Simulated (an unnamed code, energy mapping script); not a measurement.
# EuS in the rock-salt structure: exchange couplings from total energies, part 2 of 2

Aim: the exchange couplings of EuS in the rock-salt structure from the energies of a few collinear orders, and the ordering temperature that they give.

PBE with 15 % exact exchange on Eu f, ortho-atomic projectors; plane waves, collinear spin, no spin–orbit coupling.

So far. Step 4 (Order 3: parallel, cell B of 4 atoms): The run ends ferromagnetic. For each magnetic atom its energy differs from the parallel run of the first cell by 0.50 meV, an error that one common reference would have brought in. Step 5 (Order 4: compensated +−, cell B of 4 atoms): The run ends antiferromagnetic, 25.61 meV a magnetic atom above the parallel order of its cell (energies taken at zero occupation width, not the printed F).

## (6) Parallel start in cell C (6 atoms)

A new cell needs its own zero of energy.

The input, input.yaml:

```yaml
crystal:
  lattice:
    - [0.0, -2.998857262, -2.998857262]
    - [-5.997714524, 0.0, 0.0]
    - [2.998857262, 5.997714524, -2.998857262]
  atoms:
    - { symbol: Eu, position: [0.666666667, 0.666666667, 0.333333333], spin: 7.0 }
    - { symbol: Eu, position: [0.333333333, 0.333333333, 0.666666667], spin: 7.0 }
    - { symbol: Eu, position: [0.0, 0.0, 0.0], spin: 7.0 }
    - { symbol: S, position: [0.666666667, 0.166666667, 0.333333333] }
    - { symbol: S, position: [0.333333333, 0.833333333, 0.666666667] }
    - { symbol: S, position: [0.0, 0.5, 0.0] }
magnetization:
  spin_polarized: true
kpoints:
  mp_grid: { grid: [7, 7, 7] }
hamiltonian:
  xc: pbe
  hubbard:
    sites: [{ species: Eu, l: f, exx: { coeff: 0.15 } }]
    projectors: ortho-atomic
scf:
  occupations: { method: fermi_dirac, width: 0.05 }
output:
  eigenvalues: true
```

Run with:

```bash
$ dft run input.yaml --threads 4 --pin off --max-ram 8192MiB --backend cpu --events-out ev --progress --plain --runs-dir out
```

Numbers of over 12 decimals in the logs are rounded to 6 here.

The program printed:

```text
[...]
Crystal: 6 atoms, lattice volume = 161.815 Å³
Basis set: ecut = 420 eV, 3193 PW (Γ)
Bands: 54, of which v1, the nominal top of the filled ones, is band 35 counted from 1 (34 counted from 0)
Symmetry: 24 space group operations
[...]
k-points: 64 of 343
[...]
Starting moments: Σ|m| = 21 μB on 3 of 6 sites
[...]
k-point 0 ↑: bands = [... 31 lower, 9.6362, 9.6362, 9.6433, 9.6433, 9.6466, 9.6470, 9.6480, 9.6536, ... 15 higher]
  k-point 1 ↑: bands = [... 31 lower, 9.6263, 9.6338, 9.6353, 9.6378, 9.6436, 9.6453, 9.6459, 9.6582, ... 15 higher]
  k-point 2 ↑: bands = [... 31 lower, 9.6161, 9.6194, 9.6242, 9.6261, 9.6367, 9.6405, 9.6427, 9.6786, ... 15 higher]
  k-point 63 ↓: bands = [... 31 lower, 14.3487, 14.5823, 14.5823, 14.8580, 14.8580, 15.1895, 15.1899, 15.2870, ... 15 higher]
Occupation matrices written to <dir>
[key lines of the parts left out:]
SCF converged after 19 iterations
Magnetization: 20.9892 μB (44.9946 up, 24.0054 down)
Free energy (F): -28995.700895 eV
Fermi energy:    10.006357 eV
```

Elapsed: 46 s, on 4 threads of Arm Neoverse V1, shared host; peak memory 1.3 GiB.

The run ends ferromagnetic. For each magnetic atom its energy differs from the parallel run of the first cell by 0.61 meV, an error that one common reference would have brought in.

## (7) Uncompensated ++− start in cell C (6 atoms)

This order reverses 6.67 of the 12 neighbours at 4.24 Å, 2.67 of the 6 neighbours at 6.00 Å and 8 of the 24 neighbours at 7.35 Å, counted for an average magnetic atom.

input.yaml, as its differences from that of step 6:

```diff
@@ -8,3 +8,3 @@
     - { symbol: Eu, position: [0.333333333, 0.333333333, 0.666666667], spin: 7.0 }
-    - { symbol: Eu, position: [0.0, 0.0, 0.0], spin: 7.0 }
+    - { symbol: Eu, position: [0.0, 0.0, 0.0], spin: -7.0 }
     - { symbol: S, position: [0.666666667, 0.166666667, 0.333333333] }
```

The program printed:

```text
[...]
Crystal: 6 atoms, lattice volume = 161.815 Å³
Basis set: ecut = 420 eV, 3193 PW (Γ)
Bands: 54, of which v1, the nominal top of the filled ones, is band 35 counted from 1 (34 counted from 0)
Symmetry: 8 space group operations
[...]
k-points: 64 of 343
[...]
Starting moments: Σ|m| = 21 μB on 3 of 6 sites
[...]
k-point 0 ↑: bands = [... 31 lower, 9.6922, 9.7031, 9.7045, 9.7533, 9.9264, 9.9337, 9.9723, 11.0201, ... 15 higher]
  k-point 1 ↑: bands = [... 31 lower, 9.6945, 9.7011, 9.7046, 9.7645, 9.8802, 9.9027, 9.9345, 10.8594, ... 15 higher]
  k-point 2 ↑: bands = [... 31 lower, 9.6978, 9.6984, 9.7065, 9.7876, 9.8183, 9.8507, 9.8774, 10.2180, ... 15 higher]
  k-point 63 ↓: bands = [... 31 lower, 12.0253, 12.0605, 12.7651, 12.9925, 13.0526, 13.8957, 14.0797, 14.1426, ... 15 higher]
Occupation matrices written to <dir>
[key lines of the parts left out:]
SCF converged after 28 iterations
Magnetization: 7.0233 μB (38.0116 up, 30.9884 down)
Free energy (F): -28995.632269 eV
Fermi energy:    10.019150 eV
```

Wall time 49 s (4 threads); peak memory 1.3 GiB.

The run ends ferrimagnetic, 24.10 meV a magnetic atom above the parallel order of its cell (energies taken at zero occupation width, not the printed F).

## (8) Run 7 (parallel; cell D, 6 atoms)

A new cell needs its own zero of energy.

This run holds the same structure in another cell (b 5.998 → 4.241 Å, c 7.346 → 10.388 Å, α 114.1 → 90.0°, β 106.8 → 90.0°, γ 90.0 → 120.0°).

input.yaml, the sections that differ from step 7:

```yaml
crystal:
  lattice:
    - [0.0, 2.998857262, 2.998857262]
    - [-2.998857262, 0.0, -2.998857262]
    - [-5.997714524, -5.997714524, 5.997714524]
  atoms:
    - { symbol: Eu, position: [0.0, 0.0, 0.0], spin: 7.0 }
    - { symbol: Eu, position: [0.333333333, 0.666666667, 0.666666667], spin: 7.0 }
    - { symbol: Eu, position: [0.666666667, 0.333333333, 0.333333333], spin: 7.0 }
    - { symbol: S, position: [0.666666667, 0.333333333, 0.833333333] }
    - { symbol: S, position: [0.0, 0.0, 0.5] }
    - { symbol: S, position: [0.333333333, 0.666666667, 0.166666667] }
kpoints:
  mp_grid: { grid: [7, 7, 3] }
# magnetization, hamiltonian, scf, output: as in step 7
```

The program printed:

```text
[...]
Crystal: 6 atoms, lattice volume = 161.815 Å³
Basis set: ecut = 420 eV, 3185 PW (Γ)
Bands: 54, of which v1, the nominal top of the filled ones, is band 35 counted from 1 (34 counted from 0)
Symmetry: 36 space group operations
[...]
k-points: 20 of 147
[...]
Starting moments: Σ|m| = 21 μB on 3 of 6 sites
[...]
k-point 0 ↑: bands = [... 31 lower, 9.6447, 9.6462, 9.6462, 9.6480, 9.6480, 9.6868, 9.6868, 9.6990, ... 15 higher]
  k-point 1 ↑: bands = [... 31 lower, 9.6242, 9.6242, 9.6453, 9.6466, 9.6490, 9.6677, 9.6677, 9.6681, ... 15 higher]
  k-point 2 ↑: bands = [... 31 lower, 9.6134, 9.6191, 9.6321, 9.6404, 9.6439, 9.6685, 9.6845, 9.6862, ... 15 higher]
  k-point 19 ↓: bands = [... 31 lower, 14.4754, 14.5938, 14.8156, 14.9033, 15.0306, 15.2121, 15.2259, 15.3471, ... 15 higher]
Occupation matrices written to <dir>
[key lines of the parts left out:]
SCF converged after 17 iterations
Magnetization: 20.9900 μB (44.9950 up, 24.0050 down)
Free energy (F): -28995.701713 eV
Fermi energy:    10.000245 eV
```

Run time: 16 s. Hardware: 4 threads; peak memory 0.77 GiB; 57 s of CPU time.

The run ends ferromagnetic. For each magnetic atom its energy differs from the parallel run of the first cell by 0.52 meV, an error that one common reference would have brought in.

## (9) Order 8: uncompensated ++−, cell D of 6 atoms

This order reverses 4 of the 12 neighbours at 4.24 Å, 4 of the 6 neighbours at 6.00 Å and 12 of the 24 neighbours at 7.35 Å, counted for an average magnetic atom.

input.yaml, as its differences from that of step 8:

```diff
@@ -8,3 +8,3 @@
     - { symbol: Eu, position: [0.333333333, 0.666666667, 0.666666667], spin: 7.0 }
-    - { symbol: Eu, position: [0.666666667, 0.333333333, 0.333333333], spin: 7.0 }
+    - { symbol: Eu, position: [0.666666667, 0.333333333, 0.333333333], spin: -7.0 }
     - { symbol: S, position: [0.666666667, 0.333333333, 0.833333333] }
```

The program printed:

```text
[...]
Crystal: 6 atoms, lattice volume = 161.815 Å³
Basis set: ecut = 420 eV, 3185 PW (Γ)
Bands: 54, of which v1, the nominal top of the filled ones, is band 35 counted from 1 (34 counted from 0)
Symmetry: 12 space group operations
[...]
k-points: 20 of 147
[...]
Starting moments: Σ|m| = 21 μB on 3 of 6 sites
[...]
k-point 0 ↑: bands = [... 31 lower, 9.6687, 9.6836, 9.7398, 9.7398, 9.8855, 9.9534, 9.9534, 11.0237, ... 15 higher]
  k-point 1 ↑: bands = [... 31 lower, 9.6687, 9.6872, 9.7535, 9.7535, 9.8214, 9.9049, 9.9049, 11.2938, ... 15 higher]
  k-point 2 ↑: bands = [... 31 lower, 9.6620, 9.6834, 9.7214, 9.7442, 9.7911, 9.8298, 9.8811, 11.2132, ... 15 higher]
  k-point 19 ↓: bands = [... 31 lower, 11.6195, 11.8725, 12.3043, 12.7436, 13.0656, 13.6305, 14.0246, 14.2398, ... 15 higher]
Occupation matrices written to <dir>
[key lines of the parts left out:]
SCF converged after 22 iterations
Magnetization: 6.9915 μB (37.9958 up, 31.0042 down)
Free energy (F): -28995.651609 eV
Fermi energy:    9.979132 eV
```

The job ended after 99 s (4 threads; peak memory 2.1 GiB).

The run ends ferrimagnetic, 18.48 meV a magnetic atom above the parallel order of its cell (energies taken at zero occupation width, not the printed F).

## (10) Order 9: parallel, cell E of 6 atoms

A new cell needs its own zero of energy.

This run holds the same structure in another cell (c 10.388 → 9.483 Å, α 90.0 → 102.9°, β 90.0 → 102.9°, γ 120.0 → 90.0°).

input.yaml, the sections that differ from step 9:

```yaml
crystal:
  lattice:
    - [0.0, 2.998857262, 2.998857262]
    - [0.0, 2.998857262, -2.998857262]
    - [-8.996571786, -2.998857262, 0.0]
  atoms:
    - { symbol: Eu, position: [0.0, 0.0, 0.0], spin: 7.0 }
    - { symbol: Eu, position: [0.333333333, 0.333333333, 0.666666667], spin: 7.0 }
    - { symbol: Eu, position: [0.666666667, 0.666666667, 0.333333333], spin: 7.0 }
    - { symbol: S, position: [0.833333333, 0.833333333, 0.666666667] }
    - { symbol: S, position: [0.166666667, 0.166666667, 0.333333333] }
    - { symbol: S, position: [0.5, 0.5, 0.0] }
kpoints:
  mp_grid: { grid: [6, 6, 6] }
# magnetization, hamiltonian, scf, output: as in step 9
```

The program printed:

```text
[...]
Crystal: 6 atoms, lattice volume = 161.815 Å³
Basis set: ecut = 420 eV, 3159 PW (Γ)
Bands: 54, of which v1, the nominal top of the filled ones, is band 35 counted from 1 (34 counted from 0)
Symmetry: 48 space group operations
[...]
k-points: 30 of 216
[...]
Starting moments: Σ|m| = 21 μB on 3 of 6 sites
[...]
k-point 0 ↑: bands = [... 31 lower, 9.5945, 9.5945, 9.6425, 9.6425, 9.6452, 9.6452, 9.6452, 9.8579, ... 15 higher]
  k-point 1 ↑: bands = [... 31 lower, 9.6016, 9.6016, 9.6343, 9.6364, 9.6364, 9.6416, 9.6679, 9.7254, ... 15 higher]
  k-point 2 ↑: bands = [... 31 lower, 9.6079, 9.6079, 9.6212, 9.6212, 9.6315, 9.6321, 9.6498, 9.7039, ... 15 higher]
  k-point 29 ↓: bands = [... 31 lower, 14.3216, 14.5364, 14.8374, 14.9282, 15.0997, 15.2781, 15.2817, 15.2894, ... 15 higher]
Occupation matrices written to <dir>
[key lines of the parts left out:]
SCF converged after 17 iterations
Magnetization: 20.9813 μB (44.9906 up, 24.0094 down)
Free energy (F): -28995.702127 eV
Fermi energy:    9.999696 eV
```

Elapsed: 24 s, on 4 threads; peak memory 0.89 GiB; 84 s of CPU time.

The run ends ferromagnetic. For each magnetic atom its energy differs from the parallel run of the first cell by 0.22 meV, an error that one common reference would have brought in.

## (11) Uncompensated ++− start in cell E (6 atoms)

This order reverses 5.33 of the 12 neighbours at 4.24 Å, 1.33 of the 6 neighbours at 6.00 Å and 16 of the 24 neighbours at 7.35 Å, counted for an average magnetic atom.

input.yaml, as its differences from that of step 10:

```diff
@@ -8,3 +8,3 @@
     - { symbol: Eu, position: [0.333333333, 0.333333333, 0.666666667], spin: 7.0 }
-    - { symbol: Eu, position: [0.666666667, 0.666666667, 0.333333333], spin: 7.0 }
+    - { symbol: Eu, position: [0.666666667, 0.666666667, 0.333333333], spin: -7.0 }
     - { symbol: S, position: [0.833333333, 0.833333333, 0.666666667] }
```

The program printed:

```text
[...]
Crystal: 6 atoms, lattice volume = 161.815 Å³
Basis set: ecut = 420 eV, 3159 PW (Γ)
Bands: 54, of which v1, the nominal top of the filled ones, is band 35 counted from 1 (34 counted from 0)
Symmetry: 16 space group operations
[...]
k-points: 30 of 216
[...]
Starting moments: Σ|m| = 21 μB on 3 of 6 sites
[...]
k-point 0 ↑: bands = [... 31 lower, 9.6631, 9.6680, 9.7886, 9.8821, 9.8821, 9.9239, 9.9773, 9.9773, ... 15 higher]
  k-point 1 ↑: bands = [... 31 lower, 9.6577, 9.6734, 9.7250, 9.8729, 9.8831, 9.8831, 9.9644, 9.9644, ... 15 higher]
  k-point 2 ↑: bands = [... 31 lower, 9.6451, 9.6451, 9.6866, 9.8090, 9.8855, 9.8855, 9.9419, 9.9419, ... 15 higher]
  k-point 29 ↓: bands = [... 31 lower, 9.9804, 10.4120, 11.8963, 12.7039, 13.5191, 13.7211, 13.9491, 14.2617, ... 15 higher]
Occupation matrices written to <dir>
[key lines of the parts left out:]
SCF converged after 19 iterations
Magnetization: 6.9897 μB (37.9948 up, 31.0052 down)
Free energy (F): -28995.651348 eV
Fermi energy:    9.990597 eV
```

Run time: 3.2 min. Hardware: 4 threads; peak memory 2.2 GiB; 12 min of CPU time.

The run ends ferrimagnetic, 17.96 meV a magnetic atom above the parallel order of its cell (energies taken at zero occupation width, not the printed F).

## (12) The fit

Each energy difference is a sum of couplings weighted by the pairs that the order reverses. A few near shells are fitted to the differences by least squares. Energies are those extrapolated to zero occupation width, not the free energies F.

The orders that converged (zero: parallel moments in the same cell):

```
                      order  atoms  energy (meV a magnetic atom)  moments (μB)  moments kept as typed  opposed neighbours at 4.24, 6.00, 7.35 Å
         parallel in cell A      4                          0.00          6.79                    yes                                   0, 0, 0
   compensated +− in cell A      4                         24.43          6.77                    yes                                  8, 0, 16
         parallel in cell B      4                          0.00          6.79                    yes                                   0, 0, 0
   compensated +− in cell B      4                         25.61          6.77                    yes                                  6, 6, 12
         parallel in cell C      6                          0.00          6.79                    yes                                   0, 0, 0
uncompensated ++− in cell C      6                         24.10  6.76 to 6.78                    yes                             6.67, 2.67, 8
         parallel in cell D      6                          0.00          6.79                    yes                                   0, 0, 0
uncompensated ++− in cell D      6                         18.48  6.77 to 6.78                    yes                                  4, 4, 12
         parallel in cell E      6                          0.00          6.79                    yes                                   0, 0, 0
uncompensated ++− in cell E      6                         17.96  6.77 to 6.78                    yes                            5.33, 1.33, 16
```

The Heisenberg fit (each pair counts twice, positive J is ferromagnetic):

```
 pair  distance (Å)  neighbours  J (meV)
Eu–Eu          4.24          12     1.50
Eu–Eu          6.00           6    0.660
Eu–Eu          7.35          24   0.0153
```

Adding the shell at 8.48 Å gives 1.5, 0.65, 0.013 and 0.046 meV and a mean-field temperature of 175 K.

In mean field these couplings order at 173 K, at q = 0 (the pattern repeats with the chemical cell).

## (13) Finite temperature

Mean field ignores fluctuations and overstates the ordering temperature, so the model is also sampled. The heat capacity peaks where order sets in.

Classical unit spins with these couplings on 8×8×8 copies of a cell that holds the lowest order (512 spins), heat-bath sweeps, cooled from random directions, 1009 sweeps to settle and 3027 measured at each temperature, averaged over 4 runs.

```
T (K)  order along the lowest pattern  net moment  heat capacity (k_B a spin)
 20.7                            0.95        0.95                        1.02
 35.4                            0.92        0.92                        1.08
 57.5                            0.85        0.85                        1.16
 72.2                            0.81        0.81                        1.29
 86.9                            0.75        0.75                        1.32
  109                            0.65        0.65                        1.68
  124                            0.56        0.56                        1.86
  138                            0.41        0.41                        2.13
  153                            0.22        0.22                        1.11
  175                            0.12        0.12                        0.36
  190                            0.10        0.10                        0.24
```

The smoothed heat capacity peaks at 136 K.

## (14) Beside the first set of runs

The first set of orders, under PBE+U (6 eV), took 16 min of CPU time summed over its finished orders (seed run apart), these 35 min.

```
                           quantity  this set  first set
                   J at 4.24 Å, meV      1.50      0.382
                   J at 6.00 Å, meV     0.660    -0.0909
                   J at 7.35 Å, meV    0.0153     3.5e-4
ordering temperature, mean field, K       173       31.3
 heat-capacity peak, Monte Carlo, K       136       22.9
```

The coupling that led in the first set goes from 0.382 to 1.50 meV.

## (15) Summary of results

```yaml
lowest_order_tried: parallel
largest_fitted_value_eu_eu_at_4p24_a: 1.50 meV
ordering_temperature_mean_field: 173 K
heat_capacity_peak_monte_carlo: 136 K
```

Of the orders tried, EuS in the rock-salt structure prefers parallel moments under PBE+15 % on-site EXX, and the heat capacity of the fitted model peaks near 136 K (Monte Carlo, classical spins). The coupling at 4.24 Å is 3.9 times that of the first set, at 2.1 times the CPU time. The largest fitted coupling is the Eu–Eu pair at 4.24 Å, ferromagnetic at 1.5 meV, across a ligand at about 90°. The orders also reverse pairs at 8.48 Å, which are not fitted, so the fitted values hold their part too. With 5 differences for 3 couplings the fit misses by 0.84 meV at most, a small part of the spread. In the fitted orders moments change by up to 0.57 % against the parallel run of the same cell, so their size stays put. Every order is gapless on its mesh at this level. In a metal exchange reaches farther, and a short model of fixed moments is less apt; where the compound is in fact an insulator, these couplings come from a wrongly metallic state. Monte Carlo puts the peak at 0.78 of the mean-field temperature, since mean field leaves out fluctuations. In tests on simple cubic and body-centred models such peaks lay 5 to 6 % under the bulk value. The parallel order holds 7 μB a magnetic atom, spin 3.5; the common factor (S+1)/S would raise the classical 136 K to 174 K, a correction that often overshoots. The classical value and the one scaled by (S+1)/S differ by a factor of 1.3, so closeness of either to the measured temperature is partly a matter of convention. The cell was built from a prototype and relaxed; a distortion that needs a larger cell, or another structure that the compound may prefer, is not captured.

1 further run of the session is left out of this account and of its counts and ranges: runs hit by known faults of a program or its files, repeats, responses too ill-conditioned to give a U, cells squeezed past sense, harmless faults, or fits whose shells could not be counted again from the structure.

Computed beside measured:

```
                             quantity  measured    PBE (U 6 eV)  PBE+15 % on-site EXX, Monte Carlo  PBE+15 % on-site EXX, Monte Carlo × (S+1)/S
               lattice constant a (Å)    5.9691  5.998 (+0.5 %)                                  -                                            -
ordering temperature (spin model) (K)      16.6               -                   135.5 (+716.3 %)                             174.2 (+949.5 %)
```

Measured values from pmc:9457925 (2022) and arxiv:0809.2529 (2008).

How well it matches: The lattice constant a is off by +0.5 %. The ordering temperature is off by +716.3 % at PBE+15 % on-site EXX, Monte Carlo: a clear miss. The grades are ours: good and fair within 0.7 and 1.5 % for the lattice constant a. Zero-point motion and thermal expansion are not in the computed lattice constants.

[Logs and program files are shortened in this print: banners, set-up blocks, solver, clock and traceback lines can be left out without a mark of their own.]

[Logs are printed without paths, hosts, clocks, repeated set-up lines and the standing remarks that a program may print on its own settings, such as how far it seeks lower states.]

[Hosts, paths, dates, database ids (printed as entryN), source tags and the programs' standing remarks are cut or masked in the printed files.]

[Where a cell is said to come from a database of computed structures, the database is the Materials Project.]
